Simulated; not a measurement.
## Charge state −2 of O_i (void) in C (Fd-3m)

Aim: the structure, spin and electronic states of O_i (void) in C (Fd-3m) with charge −2. The model is a cell of 128 host atoms with 1 O put in.

Method: plane-wave PAW DFT, PBEsol; relaxation and single points of a defect supercell at fixed charge in a uniform background.

## 1. The structure

The cell holds 129 atoms: 128 C and 1 O. Its edges and angles: a = 10.052 Å, b = 10.052 Å, c = 10.052 Å, α = 60.0°, β = 60.0°, γ = 60.0°. It derives from C (space group Fd-3m). Nearest the centre at fractional (0.188, 0.688, 0.688): O129 at 0.00 Å, C61 at 1.54 Å, C55 at 1.54 Å, C31 at 1.54 Å, C63 at 1.54 Å, C54 at 1.78 Å, C56 at 1.78 Å, C62 at 1.78 Å. The cell carries charge −2.

The host's dielectric constants go in as inputs: 5.87 for the electrons alone, 5.87 with the ions, from a response run on this crystal (DFPT, PBEsol) at that run's own cell.

The cell's shortest repeat is 10.1 Å.

## 2. Relaxing the atoms, PBEsol

Each atom starts 0.05 Å or so off its site in a random direction: a symmetric start keeps its symmetry, and would miss off-centre moves and Jahn–Teller distortions. Forces are taken at one point at (¼, ¼, ¼). The cell holds 2 electrons more than the neutral one, with a uniform background that keeps it neutral on the whole.

qm2.relax/input.yaml reads:

```yaml
crystal:
  lattice:
    - [0.0, 1.77688093, 1.77688093]
    - [1.77688093, 0.0, 1.77688093]
    - [1.77688093, 1.77688093, 0.0]
  atoms:
    - { symbol: C, position: [0.0, 0.0, 0.0] }
    - { symbol: C, position: [0.25, 0.25, 0.25] }
  supercell: [4, 4, 4]
  defects: [{ interstitial: { symbol: O, position: [0.1875, 0.6875, 0.6875] } }]
total_charge: -2
basis:
  ecutwfc: 420
  xc_grid: 2
hamiltonian:
  xc: pbesol
  pseudopotentials: { kind: paw, paw: { folder: soft_1 }, xc_functional: pbe }
kpoints:
  mp_grid: { grid: [1, 1, 1], shift: [0.25, 0.25, 0.25] }
scf:
  occupations: { method: fixed }
  max_iter: 100
output:
  forces: true
  charged_corrections: { epsilon: 5.87, static_epsilon: 5.87 }
relax:
  f_tol: 0.02
  max_steps: 80
  random_displacement: { amplitude: 0.05, seed: 351 }
checkpoint:
  write: "../qm2.relax.run"
  compress: false
  write_wavefunctions: true
  write_every: 100000
```

Started as:

```console
> dft run input.yaml --threads 4 --pin off --max-ram 7536MiB --backend cpu --events-out ev --progress --plain --runs-dir out
```

Numbers of over 12 decimals in the logs are rounded to 6 here.

Log:

```text
[... repeated set-up lines and file paths are left out, and long positions are rounded to six places ...]
Engine: dft, aarch64-unknown-linux-gnu
Pseudopotentials: kind: paw
Pseudopotential: C, paw, valence charge 4, recommended cutoff 420 eV (normal), soft_1/C.paw
Pseudopotential: O, paw, valence charge 6, recommended cutoff 420 eV (normal), soft_1/O.paw
Functional definition: PBEsol
  exchange = pbesol_x
  correlation = pbesol_c
Crystal: 129 atoms, lattice volume = 718.100 Å³
Basis set: ecut = 420 eV, 14163 PW (Γ), exchange–correlation on 144×144×144 points (8 copies of the dense FFT grid, shifted against one another)
Bands: 389, of which v1, the nominal top of the filled ones, is band 260 counted from 1 (259 counted from 0)
Symmetry: 1 space group operations
k-points: 1
Non-local potential: C, projectors of the file, l = 0: 2, l = 1: 2, l = 2: 1
Non-local potential: O, projectors of the file, l = 0: 2, l = 1: 2, l = 2: 1
PAW form: soft (Blöchl's): semilocal exchange-correlation on the pseudo side does not see the compensation charge
PAW frozen core: C, regenerated for the run's functional, and the local potential with it (the file was generated under x = pbe(κ = 0.804, μ = 0.219515), c = pbe(β = 0.066725))
PAW frozen core: O, regenerated for the run's functional, and the local potential with it (the file was generated under x = pbe(κ = 0.804, μ = 0.219515), c = pbe(β = 0.066725))
PAW one-centre angular grid: C, 110 points (default); XC on 64 Gauss nodes
PAW one-centre angular grid: O, 110 points (default); XC on 64 Gauss nodes
Initial density: superposition of atomic densities (chi_scale 0.1, normalization cell, long waves kept (reshape's long-wave potential 0.43 eV rms))
Initial wavefunctions: pseudopotential atomic-orbital guess
Functional: x = pbesol(κ = 0.804, μ = 0.123457), c = pbesol(β = 0.046)
SCF iter   1: F=—  HF=-32106.356428 eV  |F-HF|=—  |Δ(HF+E_count)|=         —  Δρ=1.41e-1  dr2=1.07e2  ethr=3.10e-3  ⟨swp⟩=4.0  Hψ=1322  notcnv=0  defer=120
preconditioner: auto → Resta (q_TF=auto, 2.585 Å⁻¹)  ε∞=4.4  [insulator: Δε(μ)=0.805 eV  Ē_g=17.212 eV  n_scr=180 (ndim 8)  ℏωp=31.6 eV  f_vac=0.000  ε∞_Penn≈4.4]
SCF iter   2: F=—  HF=-32078.881059 eV  |F-HF|=—  |Δ(HF+E_count)|=    2.75e1  Δρ=7.97e-2  dr2=3.21e1  ethr=3.10e-3  ⟨swp⟩=3.0  Hψ=671  notcnv=0  defer=124
SCF iter   3: F=—  HF=-32073.814501 eV  |F-HF|=—  |Δ(HF+E_count)|=    5.07e0  Δρ=9.19e-2  dr2=1.02e2  ethr=3.10e-3  ⟨swp⟩=4.0  Hψ=683  notcnv=0  defer=123  recentre
SCF iter   4: F=—  HF=-32067.247133 eV  |F-HF|=—  |Δ(HF+E_count)|=    6.57e0  Δρ=1.33e-2  dr2=2.50e0  ethr=3.10e-3  ⟨swp⟩=4.0  Hψ=689  notcnv=0  defer=124
SCF iter   5: F=—  HF=-32067.064186 eV  |F-HF|=—  |Δ(HF+E_count)|=   1.83e-1  Δρ=6.67e-3  dr2=6.53e-1  ethr=4.81e-4  ⟨swp⟩=2.0  Hψ=403  notcnv=0  defer=126
SCF iter   6: F=—  HF=-32067.000898 eV  |F-HF|=—  |Δ(HF+E_count)|=   6.33e-2  Δρ=1.30e-3  dr2=2.41e-2  ethr=1.26e-4  ⟨swp⟩=3.0  Hψ=419  notcnv=0  defer=127
SCF iter   7: F=—  HF=-32066.997394 eV  |F-HF|=—  |Δ(HF+E_count)|=   3.50e-3  Δρ=3.88e-4  dr2=1.92e-3  ethr=4.63e-6  ⟨swp⟩=3.0  Hψ=412  notcnv=0  defer=127
SCF iter   8: F=—  HF=-32066.996421 eV  |F-HF|=—  |Δ(HF+E_count)|=   9.73e-4  Δρ=1.62e-4  dr2=4.61e-4  ethr=3.69e-7  ⟨swp⟩=2.0  Hψ=649  notcnv=0  defer=127
SCF iter   9: F=—  HF=-32066.996359 eV  |F-HF|=—  |Δ(HF+E_count)|=   6.20e-5  Δρ=5.98e-5  dr2=7.25e-5  ethr=8.86e-8  ⟨swp⟩=3.0  Hψ=283  notcnv=0  defer=127
SCF iter  10: F=-32066.996343 eV  HF=-32066.996348 eV  |F-HF|=4.45e-6  |Δ(HF+E_count)|=   1.15e-5  Δρ=1.54e-5  dr2=4.77e-6  ethr=1.92e-9  ⟨swp⟩=2.0  Hψ=1000  notcnv=0
SCF 1 converged in 10 iterations: F = -32066.996343 eV  dr2 = 4.77e-6
  greatest PAW one-centre occupation: 0.927 electrons in one spin orbital (limit 2), on the O atom at site 128 (counted from 0), in its partial waves of l = 0
relax step   1: F+E_penalty+E_count = -32066.99634318 eV  Δ(F+E_penalty+E_count) = +0.000e0 eV  max|allowed force component| = 7.636e0 eV/Å  Δτ_max = 0.0000 Å  (10 SCF iters, dr2 threshold 1.00e-5 eV, accepted)
[... the SCF cycles and remarks between the steps are left out from here to the last step ...]
relax step   2: F+E_penalty+E_count = -32075.77875813 eV  Δ(F+E_penalty+E_count) = -8.782e0 eV  max|allowed force component| = 4.210e0 eV/Å  Δτ_max = 0.0932 Å  (6 SCF iters, dr2 threshold 1.00e-4 eV, accepted)
relax step   3: F+E_penalty+E_count = -32077.98012966 eV  Δ(F+E_penalty+E_count) = -2.201e0 eV  max|allowed force component| = 8.858e-1 eV/Å  Δτ_max = 0.0917 Å  (6 SCF iters, dr2 threshold 1.00e-4 eV, accepted)
relax step   4: F+E_penalty+E_count = -32078.22147411 eV  Δ(F+E_penalty+E_count) = -2.413e-1 eV  max|allowed force component| = 1.522e0 eV/Å  Δτ_max = 0.0983 Å  (5 SCF iters, dr2 threshold 4.90e-5 eV, accepted)
relax step   5: F+E_penalty+E_count = -32078.57344820 eV  Δ(F+E_penalty+E_count) = -3.520e-1 eV  max|allowed force component| = 2.310e0 eV/Å  Δτ_max = 0.1920 Å  (6 SCF iters, dr2 threshold 1.00e-4 eV, accepted)
relax step   6: F+E_penalty+E_count = -32079.14600674 eV  Δ(F+E_penalty+E_count) = -5.726e-1 eV  max|allowed force component| = 3.148e0 eV/Å  Δτ_max = 0.1959 Å  (6 SCF iters, dr2 threshold 1.00e-4 eV, accepted)
relax step   7: F+E_penalty+E_count = -32079.90235528 eV  Δ(F+E_penalty+E_count) = -7.563e-1 eV  max|allowed force component| = 2.835e0 eV/Å  Δτ_max = 0.1906 Å  (5 SCF iters, dr2 threshold 1.00e-4 eV, accepted)
relax step   8: F+E_penalty+E_count = -32080.95753821 eV  Δ(F+E_penalty+E_count) = -1.055e0 eV  max|allowed force component| = 2.514e0 eV/Å  Δτ_max = 0.2000 Å  (6 SCF iters, dr2 threshold 1.00e-4 eV, accepted)
relax step   9: F+E_penalty+E_count = -32082.45578661 eV  Δ(F+E_penalty+E_count) = -1.498e0 eV  max|allowed force component| = 4.477e0 eV/Å  Δτ_max = 0.1971 Å  (6 SCF iters, dr2 threshold 1.00e-4 eV, accepted)
relax step  10: F+E_penalty+E_count = -32083.70152583 eV  Δ(F+E_penalty+E_count) = -1.246e0 eV  max|allowed force component| = 3.397e0 eV/Å  Δτ_max = 0.1951 Å  (6 SCF iters, dr2 threshold 1.00e-4 eV, accepted)
relax step  11: F+E_penalty+E_count = -32084.91772709 eV  Δ(F+E_penalty+E_count) = -1.216e0 eV  max|allowed force component| = 1.862e0 eV/Å  Δτ_max = 0.2000 Å  (6 SCF iters, dr2 threshold 1.00e-4 eV, accepted)
relax step  12: F+E_penalty+E_count = -32085.06145726 eV  Δ(F+E_penalty+E_count) = -1.437e-1 eV  max|allowed force component| = 6.157e-1 eV/Å  Δτ_max = 0.1134 Å  (5 SCF iters, dr2 threshold 1.00e-4 eV, accepted)
relax step  13: F+E_penalty+E_count = -32085.06379738 eV  Δ(F+E_penalty+E_count) = -2.340e-3 eV  max|allowed force component| = 6.075e-1 eV/Å  Δτ_max = 0.0660 Å  (5 SCF iters, dr2 threshold 4.14e-5 eV, accepted)
relax step  14: F+E_penalty+E_count = -32085.12181379 eV  Δ(F+E_penalty+E_count) = -5.802e-2 eV  max|allowed force component| = 1.932e-1 eV/Å  Δτ_max = 0.0315 Å  (5 SCF iters, dr2 threshold 4.03e-5 eV, accepted)
relax step  15: F+E_penalty+E_count = -32085.12536896 eV  Δ(F+E_penalty+E_count) = -3.555e-3 eV  max|allowed force component| = 2.717e-1 eV/Å  Δτ_max = 0.0079 Å  (4 SCF iters, dr2 threshold 3.77e-6 eV, accepted)
relax step  16: F+E_penalty+E_count = -32085.12564751 eV  Δ(F+E_penalty+E_count) = -2.786e-4 eV  max|allowed force component| = 9.271e-2 eV/Å  Δτ_max = 0.0129 Å  (4 SCF iters, dr2 threshold 7.47e-6 eV, accepted)
relax step  17: F+E_penalty+E_count = -32085.12656920 eV  Δ(F+E_penalty+E_count) = -9.217e-4 eV  max|allowed force component| = 2.483e-2 eV/Å  Δτ_max = 0.0065 Å  (4 SCF iters, dr2 threshold 1.00e-6 eV, accepted)
SCF iter   1: F=—  HF=-32085.127324 eV  |F-HF|=—  |Δ(HF+E_count)|=         —  Δρ=6.44e-5  dr2=2.08e-5  ethr=3.04e-8  ⟨swp⟩=5.0  Hψ=738  notcnv=0  defer=124
SCF iter   2: F=—  HF=-32085.126603 eV  |F-HF|=—  |Δ(HF+E_count)|=   7.21e-4  Δρ=2.92e-5  dr2=2.82e-6  ethr=4.01e-9  ⟨swp⟩=2.0  Hψ=657  notcnv=0  defer=120
SCF iter   3: F=—  HF=-32085.126603 eV  |F-HF|=—  |Δ(HF+E_count)|=   6.42e-7  Δρ=9.22e-6  dr2=3.67e-7  ethr=5.43e-10  ⟨swp⟩=3.0  Hψ=530  notcnv=0  defer=120
SCF iter   4: F=-32085.126602 eV  HF=-32085.126602 eV  |F-HF|=2.04e-8  |Δ(HF+E_count)|=   6.64e-8  Δρ=2.40e-6  dr2=3.54e-8  ethr=1.92e-11  ⟨swp⟩=5.0  Hψ=1022  notcnv=0
SCF 18 converged in 4 iterations: F = -32085.126602 eV  dr2 = 3.54e-8
relax step  18: F+E_penalty+E_count = -32085.12660247 eV  Δ(F+E_penalty+E_count) = -3.327e-5 eV  max|allowed force component| = 1.920e-2 eV/Å  Δτ_max = 0.0007 Å  (4 SCF iters, accepted)
NSCF: frozen V_eff on 1 k-points
the band table was solved once a step of the walk had ended and its energy, with any forces and stress, was formed, with the checks that follow a solve (1776 applications of the Hamiltonian). They found nothing against the state; [...]
SCF converged after 4 iterations
Free energy (F): -32085.126602 eV
Harris-Foulkes:  -32085.126602 eV  (|F-HF|=2.04e-8)
Internal energy: -32085.126602 eV  (E = F + TS)
E sigma→0 (E₀):  -32085.126602 eV
Fermi energy:    17.272343 eV
--- Per-component energies (eV) ---
  E_band       = 2375.211842
  E_kinetic    = 11807.874725
  E_local      = -7382.743239  (includes V_loc(G=0)·N_el)
  E_nonlocal   = 3010.786325
  E_hartree    = 1830.055367
  E_xc         = -6182.963003
  E_vxc        = -7665.728123  (∫ρ·V_xc dr)
  E_paw        = -12465.078582  (= ΣΔE_a)
  E_vpaw       = -1055.093484  (= ΣTr[D̂ρ^β])
  E_aug_tail   = 0.003419  (compensation charges beyond the density's cutoff)
  E_ewald      = -22705.797764
  E_core_change = 2.736150  (= ΣΔE_core)
  E_smearing   = -0.000000  (= −TS)
  E_closure    = 0.000000  (closes the sum)
  E_deformation_potential = -43.891390  (in the stress; not in F)
  Σ components = -32085.126602   (vs F -32085.126602, Δ=0.00e0)
--- Forces (eV/Å), atoms counted from 1 ---
  atom   1  C      0.00002820    -0.00016122     0.00070083
  atom   2  C      0.00102959     0.00026659    -0.00063564
  [... 27 atoms left out ...]
  atom  30  C     -0.00840835     0.00752800    -0.00466026
  atom  31  C     -0.00014069    -0.00053502     0.00082673
  atom  32  C     -0.00021278    -0.00065757    -0.00019765
  [... 21 atoms left out ...]
  atom  54  C      0.00129312     0.00217748    -0.00271069
  atom  55  C     -0.00060254     0.00017718    -0.00111123
  atom  56  C      0.00086270     0.00041055    -0.00010645
  [... 4 atoms left out ...]
  atom  61  C     -0.01221818     0.00701127     0.00563720
  atom  62  C      0.00217469    -0.00147462     0.00090230
  atom  63  C     -0.00089940    -0.00176798    -0.00086187
  [... 65 atoms left out ...]
  atom 129  O      0.01919572    -0.01278504    -0.00308267
  max |Σ_I F_I| component: 1.25e-4 eV/Å
--- Charged-cell corrections in eV (Makov–Payne, q = -2.000 e, ε = 5.870) ---
  F (periodic)     = -32085.126602  (uncorrected; the corrections below are reported, never added to it)
  E_corr1          = +1.582420  (monopole, q²α_M/2εL)
  F Makov-Payne    = -32083.544183  (F + E_corr1; no measured alignment; for a localised charge, not one spread in a band: unchecked)
  no potential alignment in this run, which stands beside a crystal: run the host's input off dft write-host-input, and read the two finished runs by dft place-levels (neither reads a slab, a wire or a sheet, whose cell leaves a vacuum)
--- Band table (eV) ---
  k-point 0: bands = ["-9.9329", "-7.9794", "-7.1509", "-6.6619", [... 381 left out ...] "24.5162", "24.5330", "24.5697", "24.6052"]
--- Relaxed structure (18 steps of the walk, 18 accepted, 0 SCFs on fresh bases) ---
  F+E_penalty+E_count = -32085.12660247 eV   max|allowed force component| = 1.920e-2 eV/Å
  atoms:
    - { symbol: C, position: [-0.000604, 0.000565, 0.001008] }
    - { symbol: C, position: [0.061687, 0.063150, 0.064114] }
    [... 27 atoms left out ...]
    - { symbol: C, position: [0.021493, 0.823642, 0.578351] }
    - { symbol: C, position: [-0.017722, 0.754221, 0.760309] }
    - { symbol: C, position: [0.060115, 0.814142, 0.810758] }
    [... 21 atoms left out ...]
    - { symbol: C, position: [0.334933, 0.509740, 0.579213] }
    - { symbol: C, position: [0.252884, 0.493147, 0.751392] }
    - { symbol: C, position: [0.312346, 0.563193, 0.810332] }
    [... 4 atoms left out ...]
    - { symbol: C, position: [0.295559, 0.766427, 0.469664] }
    - { symbol: C, position: [0.323316, 0.820650, 0.556401] }
    - { symbol: C, position: [0.250192, 0.750853, 0.745239] }
    [... 65 atoms left out ...]
    - { symbol: O, position: [0.171934, 0.718465, 0.556187] }
```

It took 4.2 min on 4 threads of Arm Neoverse V1, shared host; peak memory 1.9 GiB; 16 min of CPU time.

Relaxation path:

```tsv
step	energy less that of the first step (eV)	largest force component (eV/Å)
1	0.0000	7.6364
2	-8.7824	4.2104
3	-10.9838	0.8858
4	-11.2251	1.5221
5	-11.5771	2.3097
6	-12.1497	3.1479
7	-12.9060	2.8352
8	-13.9612	2.5144
9	-15.4594	4.4769
10	-16.7052	3.3974
11	-17.9214	1.8625
12	-18.0651	0.6157
13	-18.0675	0.6075
14	-18.1255	0.1932
15	-18.1290	0.2717
16	-18.1293	0.0927
17	-18.1302	0.0248
18	-18.1303	0.0192
```

The atoms that moved most (Å, from the sites as typed, ahead of the random displacement, the mean shift of all atoms taken out):

```tsv
atom	dx	dy	dz	length
O129	-0.719	-1.039	0.108	1.268
C61	-0.104	0.113	0.439	0.465
C54	-0.262	0.283	-0.217	0.442
C30	0.186	-0.174	-0.214	0.333
C31	0.098	-0.048	-0.098	0.146
C29	0.060	-0.086	-0.096	0.142
C62	0.009	0.038	0.133	0.139
C60	-0.023	0.003	0.132	0.134
```

The largest force component ends at 0.0192 eV/Å, within the tolerance of 0.02 eV/Å. The energy fell by 18.13 eV, counted from the randomly displaced start.

Neighbours of O129 at the end:

```tsv
atom	distance (Å)
C61	1.277
C30	1.324
C54	1.896
C31	2.028
C29	2.034
C62	2.222
C55	2.225
C60	2.225
C53	2.231
C24	2.276
C22	2.280
```

Among the bonds that opened: C30–C61 1.54 to 2.27 Å; C54–C61 1.54 to 2.14 Å.

Among the atoms that came to bonding distance: C30–O129 1.32 Å (from 1.78).

(Part 1 of 2 ends here.)

[Logs are printed without paths, hosts, clocks, repeated set-up lines and the standing remarks that a program may print on its own settings, such as how far it seeks lower states.]

[Hosts, paths, dates, database ids (printed as entryN), source tags and the programs' standing remarks are cut or masked in the printed files.]

[A defect's name tells the site on which it was built; relaxed atoms can leave that site.]

[For some hosts the program warned that the k-mesh of the response run may be too coarse for force constants and the static dielectric constant; such warnings are not shown here.]
